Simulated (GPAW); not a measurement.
# Optical spectrum of KF (Carobbiite), level by level, part 2 of 2

Aim: to see which settings the spectrum of KF (Carobbiite) depends on, and what each costs.

GPAW 26.7.0; DFT, LDA, plane-wave PAW (GPAW data sets), scalar-relativistic, RPA, optical limit.

So far, electronic dielectric constant ε∞, mean over x, y and z (by symmetry where fewer were run): step 4 (dielectric function, RPA) 1.99.

**7. Long-range kernel, α = 0.2 with scissors of 0.5 eV**

The long-range kernel −α/q² adds an attraction of electron and hole with one typed parameter; it suits continuum excitons, not bound series.

This step: DFT, LDA, plane-wave PAW (GPAW data sets), scalar-relativistic, linear-response TDDFT with the long-range kernel, α = 0.2, optical limit (GPAW 26.7.0).

The input, df.py:

```python
from gpaw.response.df import DielectricFunction

df = DielectricFunction('full.gpw', frequencies={'type': 'nonlinear', 'domega0': 0.03, 'omega2': 8},
                        ecut=30,
                        eta=0.1,
                        nbands=29,
                        eshift=0.5,
                        txt='df.txt')
for direction in ['x']:
    df.get_dielectric_function(xc='LR0.2', direction=direction, filename=f'df_{direction}.csv')
```

The run is started by

```
$ OMP_NUM_THREADS=1 python df.py
```

The log of the run:

```text
Using integrator: PointIntegrator
NonLinearFrequencyDescriptor(from 0.000 to 64.253 eV, 496 points)
Nonperiodic BCs:  [False False False]
Using integrator: PointIntegrator
NonLinearFrequencyDescriptor(from 0.000 to 64.253 eV, 496 points)
Nonperiodic BCs:  [False False False]

Calculating chi0 body with:
    Ground state adapter containing:
    Number of spins: 1
    Number of kpoints: 4096
    Number of irreducible kpoints: 145
    Number of completely occupied states: 8
    Number of partially occupied states: 8

    Linear response parametrization:
    q_c: [0.0, 0.0, 0.0]
[...]
Calculating chi0 optical extensions with:
    Ground state adapter containing:
    Number of spins: 1
    Number of kpoints: 4096
    Number of irreducible kpoints: 145
    Number of completely occupied states: 8
    Number of partially occupied states: 8

    Linear response parametrization:
    Number of frequency points: 496
    Planewave cutoff: 30.0
    Number of bands: 29
    Number of planewaves: 15
    Broadening (eta): 0.1
Integrating chi0 head and wings.

Symmetries of q_c:
    Direct symmetries (Uq -> q): 48
    Indirect symmetries (TUq -> q): 0
In total 48 allowed symmetries.

145 groups of equivalent kpoints. 96.4599609375% reduction.

Integral kind: spectral function wings
```

Run time: 12 s. Hardware: 1 thread of Arm Neoverse V1, shared host; peak memory 0.21 GiB.

Numbers from this step:

* electronic dielectric constant ε∞, mean over x, y and z (by symmetry where fewer were run): 1.973
* main peak of Im epsilon, first axis: 25.98 eV

The Im ε has structure finer than the step of the table below, so its rows give means over 1 eV, whole bins alone (the curve runs from 0 to 29.9 eV). Peaks (eV: height): base run 10.2: 1.71, 11.7: 1.34, 13.4: 1.24, 14.9: 0.967, 18.5: 1.34, 25.4: 2.69; long-range kernel, α = 0.2 with scissors of 0.5 eV 10.7: 1.74, 12.2: 1.36, 13.9: 1.25, 15.3: 0.994, 19.0: 1.36, 25.9: 2.71.

The runs together. The Im ε by photon energy; means over each step:

```
photon energy (eV)  base run  long-range kernel, α = 0.2 with scissors of 0.5 eV
                 1   0.00138                                             0.00122
                 2   0.00298                                             0.00261
                 3   0.00519                                             0.00443
                 4   0.00900                                             0.00728
                 5    0.0201                                              0.0133
                 6     0.221                                              0.0728
                 7     0.493                                               0.411
                 8     0.719                                               0.598
                 9      1.14                                               0.984
                10      1.48                                                1.42
                11     0.764                                                1.04
                12      1.03                                                1.11
                13      1.06                                               0.929
                14     0.741                                                1.03
                15     0.800                                               0.699
                16     0.714                                               0.824
                17     0.497                                               0.523
                18     0.992                                               0.674
                19      1.14                                                1.26
                20     0.485                                               0.770
                21     0.636                                               0.488
                22     0.757                                               0.777
                23     0.764                                               0.750
                24      1.21                                               0.962
                25      1.91                                                1.61
                26      1.77                                                2.11
                27      1.20                                                1.30
                28      1.28                                                1.19
                29     0.894                                                1.20
```

ε∞ goes from 1.99 to 1.97 and the main peak goes from 25.5 to 26.0 eV, at about the same cost with the bands' step included (this step alone took 12 s, against 12 s). Kernel and scissors change together here, so their effects are mixed.

**8. Cost and result**

Times include the step that made the bands; memory is that of the last step alone.

Times are for 1 thread of Arm Neoverse V1, shared host. The runs compared:

```
no.                                                 run  electronic dielectric constant ε∞, mean over x, y and z (by symmetry where fewer were run)  main peak of Im epsilon, first axis (eV)  time  memory (GiB)
  1                            dielectric function, RPA                                                                                       1.990                                     25.49  83 s           0.2
  2                                  broadening, 0.3 eV                                                                                        1.99                                     25.50  83 s          0.21
  3                                    scissors of 1 eV                                                                                       1.926                                     26.50  83 s          0.21
  4  long-range kernel, α = 0.2 with scissors of 0.5 eV                                                                                       1.973                                     25.98  83 s          0.21
```

**9. What came out**

| Property | Result |
| --- | --- |
| electronic dielectric constant ε∞, mean over x, y and z (by symmetry where fewer were run) (RPA) | 1.99 |
| main peak of Im epsilon, first axis | 25.5 eV |

**Reading.** ε∞ moves most in “scissors of 1 eV” (-3 %). It changes by under 1 % in “long-range kernel, α = 0.2 with scissors of 0.5 eV” and “broadening, 0.3 eV”. On the mesh the gap is 5.78 eV and the least direct gap 5.79 eV. Across the runs of step 8 the electronic dielectric constant ε∞, mean over x, y and z (by symmetry where fewer were run) runs from 1.93 (scissors of 1 eV) to 1.99 (dielectric function, RPA). In the base spectrum excitons and phonon-assisted transitions are missing; LDA gaps are as a rule too small, which pulls the onset down and ε∞ up. Long-range and bootstrap kernels model the attraction of electron and hole only roughly. The sum runs over mesh points, so small or evenly spaced maxima can still be ripples of the mesh. In this version of GPAW the matrix elements of the optical limit are incomplete, which can lower ε − 1 by up to a tenth where first-row anions or d states rule, and shift it by more in d metals.

[Machine, clock and banner lines and Python warnings are left out of the logs.]

[Logs are printed without paths, hosts, clocks, repeated set-up lines and the standing remarks that a program may print on its own settings, such as how far it seeks lower states.]

[Hosts, paths, dates, database ids (printed as entryN), source tags and the programs' standing remarks are cut or masked in the printed files.]
